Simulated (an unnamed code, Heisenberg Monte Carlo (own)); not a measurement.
# From J_ij to an ordering temperature, by hand: Cr2CdS4

The couplings of Cr2CdS4 come from one DFT run. What ordering temperature do they give in mean field, and can the program's values be reproduced by hand?

Main program and level: unnamed code; PBE with U = 3.5 eV on Cr d; plane-wave spin-polarised DFT, collinear, default PAW files, exchange couplings from one run's states.

Experimental background.

For CdCr2S4, spinel (bulk crystal), “Experimental band structure of the nearly half-metallic CuCr2Se4: An optical and magneto-optical study” (2009, arxiv:0907.5087) quotes earlier work: ordering temperature (ferromagnetic Curie temperature) 85 K [Literature value quoted in the introduction].

### 1. Starting point

Symmetry: Fd-3m, No. 227, cubic system. Conventional cell: a = 10.217 Å, b = 10.217 Å, c = 10.217 Å, α = 90.00°, β = 90.00°, γ = 90.00°. Nearest to Cr lie 6 S at 2.42 Å. Nearest to Cd lie 4 S at 2.47 Å. Nearest to S lie 3 Cr at 2.42 Å and 1 Cd at 2.47 Å. Farther neighbours and most contacts between anions are not listed.

Structure file:

```cif
data_structure
_symmetry_space_group_name_H-M 'P 1'
_symmetry_Int_Tables_number 1
_cell_length_a 7.2248
_cell_length_b 7.2248
_cell_length_c 7.2248
_cell_angle_alpha 60.000
_cell_angle_beta 60.000
_cell_angle_gamma 60.000
_cell_volume 266.66
loop_
_atom_site_label
_atom_site_type_symbol
_atom_site_fract_x
_atom_site_fract_y
_atom_site_fract_z
_atom_site_occupancy
Cr1 Cr 0.62500 0.62500 0.62500 1
Cr2 Cr 0.12500 0.62500 0.62500 1
Cr3 Cr 0.62500 0.62500 0.12500 1
Cr4 Cr 0.62500 0.12500 0.62500 1
Cd5 Cd 0.00000 0.00000 0.00000 1
Cd6 Cd 0.25000 0.25000 0.25000 1
S7 S 0.38930 0.38930 0.38930 1
S8 S 0.41790 0.86070 0.86070 1
S9 S 0.38930 0.38930 0.83210 1
S10 S 0.86070 0.41790 0.86070 1
S11 S 0.83210 0.38930 0.38930 1
S12 S 0.86070 0.86070 0.86070 1
S13 S 0.38930 0.83210 0.38930 1
S14 S 0.86070 0.86070 0.41790 1
```

### 2. The couplings

Input file input.yaml:

```yaml
crystal:
  lattice:
    - [0.0, 5.1087, 5.1087]
    - [5.1087, 0.0, 5.1087]
    - [5.1087, 5.1087, 0.0]
  atoms:
    - { symbol: Cr, position: [0.625, 0.625, 0.625], spin: 2.9 }
    - { symbol: Cr, position: [0.125, 0.625, 0.625], spin: 2.9 }
    - { symbol: Cr, position: [0.625, 0.625, 0.125], spin: 2.9 }
    - { symbol: Cr, position: [0.625, 0.125, 0.625], spin: 2.9 }
    - { symbol: Cd, position: [0.0, 0.0, 0.0] }
    - { symbol: Cd, position: [0.25, 0.25, 0.25] }
    - { symbol: S, position: [0.3893, 0.3893, 0.3893] }
    - { symbol: S, position: [0.4179, 0.8607, 0.8607] }
    - { symbol: S, position: [0.3893, 0.3893, 0.8321] }
    - { symbol: S, position: [0.8607, 0.4179, 0.8607] }
    - { symbol: S, position: [0.8321, 0.3893, 0.3893] }
    - { symbol: S, position: [0.8607, 0.8607, 0.8607] }
    - { symbol: S, position: [0.3893, 0.8321, 0.3893] }
    - { symbol: S, position: [0.8607, 0.8607, 0.4179] }
magnetization:
  spin_polarized: true
kpoints:
  mp_grid: { grid: [6, 6, 6] }
  band_path:
    path:
      - [0.0, 0.0, 0.0]
      - [0.5, 0.0, 0.5]
      - [0.625, 0.25, 0.625]
      - [0.375, 0.375, 0.75]
      - [0.0, 0.0, 0.0]
      - [0.5, 0.5, 0.5]
      - [0.5, 0.25, 0.75]
    npoints: 11
hamiltonian:
  xc: pbe
  hubbard:
    sites: [{ species: Cr, l: d, u_eff: 3.5, starting_ns: occupation_matrices }]
scf:
  occupations: { method: fermi_dirac, width: 0.1 }
  lower_state_search: "off"
output:
  write_bands: true
  eigenstates:
    nscf_kmesh: { grid: [6, 6, 6] }
    top_band: c144
    exchange_couplings: { magnetic: [{ species: Cr }] }
checkpoint:
  read: ground.run
```

Command:

```sh
dft run input.yaml --threads 8 --pin off --max-ram 15360MiB --backend cpu --events-out ev --progress --plain --runs-dir out
```

Numbers of over 12 decimals in the logs are rounded to 6 here.

What it wrote:

```text
[...]
k-point 0 ↑: bands = [... 68 lower, 6.4612, 6.8333, 6.8333, 6.8333, 7.0150, 7.0150, 7.0150, 8.5502, ... 18 higher]
  k-point 1 ↑: bands = [... 68 lower, 6.6774, 6.7702, 6.7702, 6.7754, 7.0786, 7.0786, 7.0849, 8.1594, ... 18 higher]
  k-point 2 ↑: bands = [... 68 lower, 6.5831, 6.8657, 6.8657, 6.9912, 7.2242, 7.4286, 7.4286, 7.5143, ... 18 higher]
  k-point 15 ↓: bands = [... 68 lower, 11.6892, 11.6892, 11.8424, 11.8424, 12.0825, 12.0825, 12.1946, 12.1946, ... 18 higher]
Occupation matrices written to <dir>
[key lines of the parts left out:]
SCF converged after 12 iterations
Magnetization: 12.0002 μB (78.0001 up, 65.9999 down)
Free energy (F): -37238.321247 eV
Fermi energy:    9.106413 eV
```

The job ended after 11 min (8 threads of Arm Neoverse V2, shared host; peak memory 4.8 GiB).

This run about the ferromagnetic state, at constrained moments, gave the couplings below. The convention is E = −Σ J_ij e_i·e_j over ordered pairs of unit vectors, so every pair counts twice and J > 0 favours parallel moments. The Cr atoms that carry the moments see the same couplings, so one of them stands for all; s is +1 for neighbours whose moment is parallel in this state and −1 for opposed ones.

| distance (Å) | neighbours z | s | J (meV) |
| --- | --- | --- | --- |
| 3.61 | 6 | +1 | 7.6 |
| 6.26 | 12 | +1 | 0.00858 |
| 7.22 | 6 | +1 | -0.524 |
| 7.22 | 6 | +1 | -0.34 |

Shells beyond 7.22 Å are left out: from this cut on the running sum stays, over the next shells, within 2.5 % of the sum out to 10.8 Å, so closeness to the program's value is partly built in; the exercise shows the formula.

### 3. Mean-field temperature

In mean field each spin sees h = 2 J₀ m along its own direction, with J₀ = Σ z s J (the 2 comes from counting each pair twice). For classical unit spins m = coth x − 1/x with x = h/k_BT, which is x/3 for small x, so order sets in at k_BT = 2 J₀/3.

| distance (Å) | z × s × J | term (meV) | running J₀ (meV) | 2 J₀/3k_B (K) |
| --- | --- | --- | --- | --- |
| 3.61 | 6 × (+1) × (7.6) | 45.6 | 45.6 | 353 |
| 6.26 | 12 × (+1) × (0.00858) | 0.103 | 45.7 | 354 |
| 7.22 | 6 × (+1) × (-0.524) | -3.14 | 42.6 | 329 |
| 7.22 | 6 × (+1) × (-0.34) | -2.04 | 40.5 | 313 |

With k_B = 0.08617 meV/K: T = 2 × 40.52 / (3 × 0.08617) = 313 K. The program, summing all shells, gives 320 K.

### 4. A check against total energies

The energy of a collinear order is −Σ z s J a spin, with the signs s of that order. Summed by program over every pair out to 10.8 Å, against the free energies of self-consistent runs at a smearing of 0.1 eV (meV a magnetic atom, above «ferro ++++»; q in fractions of the reciprocal vectors of the smallest cell):

| typed order | from the couplings | self-consistent | largest moment (μB) |
| --- | --- | --- | --- |
| ferri +++− | 46.5 | 44.0 | 2.91 |
| antiferro ++−− | 62.0 | 58.6 | 2.87 |

### 5. Outcome

| Quantity | Value |
| --- | --- |
| J₀ from the table | 40.5 meV |
| mean-field temperature by hand | 313 K |
| mean-field temperature of the program | 320 K |

In words: The table gives J₀ = 40.5 meV and a mean-field temperature of 313 K, 2.0 % from the program's value. Summed by distance, the neighbours at 3.61 Å support the order most, with 45.6 meV. The negative terms, 2 of 4, work against the order and lower J₀ by 5.18 meV together. The couplings miss the energies of the other orders by up to 6 %; leaving out the last 1 Å of pairs moves the sums by up to 0.0354 meV. Fluctuations lower the estimate: 158 K by Tyablikov, 173 K by Monte Carlo (own code), smoothed heat-capacity peak and 186 K by its susceptibility peak, against 320 K in mean field. Possible causes of the miss against experiment: the U used is a customary value.

Caveats: The temperatures are classical; the common factor (S+1)/S = 1.7 would raise each of them and widen every miss. On simple test lattices, Monte Carlo cells of this size put the heat-capacity peak about 5 % under the transition. This exercise is set only for crystals whose listed pairs give the program's mean-field value within 4 %, so that agreement is no test of the method. Temperatures are for classical spins of fixed length. The cell is a database entry; whether it is the phase that this substance takes at low temperature was not checked, so the results belong to this structure alone. The program's own search for lower states was off in the run that this rests on.

Computed beside measured:

| quantity | measured | mean field, by hand | Tyablikov | Monte Carlo (own code), smoothed heat-capacity peak | its susceptibility peak |
| --- | --- | --- | --- | --- | --- |
| ordering temperature (K) | 85 | 313 (+268.8 %) | 158 (+85.9 %) | 173 (+103.1 %) | 186 (+119.1 %) |

Measured values from arxiv:0907.5087 (2009).

Verdict: For the ordering temperature, of the levels listed nearest comes Tyablikov (+85.9 %, a clear miss) and farthest mean field, by hand (+268.8 %, a clear miss). No cell relaxation is part of this session.

[Logs and program files are shortened in this print: banners, set-up blocks, solver, clock and traceback lines can be left out without a mark of their own.]

[Logs are printed without paths, hosts, clocks, repeated set-up lines and the standing remarks that a program may print on its own settings, such as how far it seeks lower states.]

[Hosts, paths, dates, database ids (printed as entryN), source tags and the programs' standing remarks are cut or masked in the printed files.]

[Where a cell is said to come from a database of computed structures, the database is the Materials Project.]
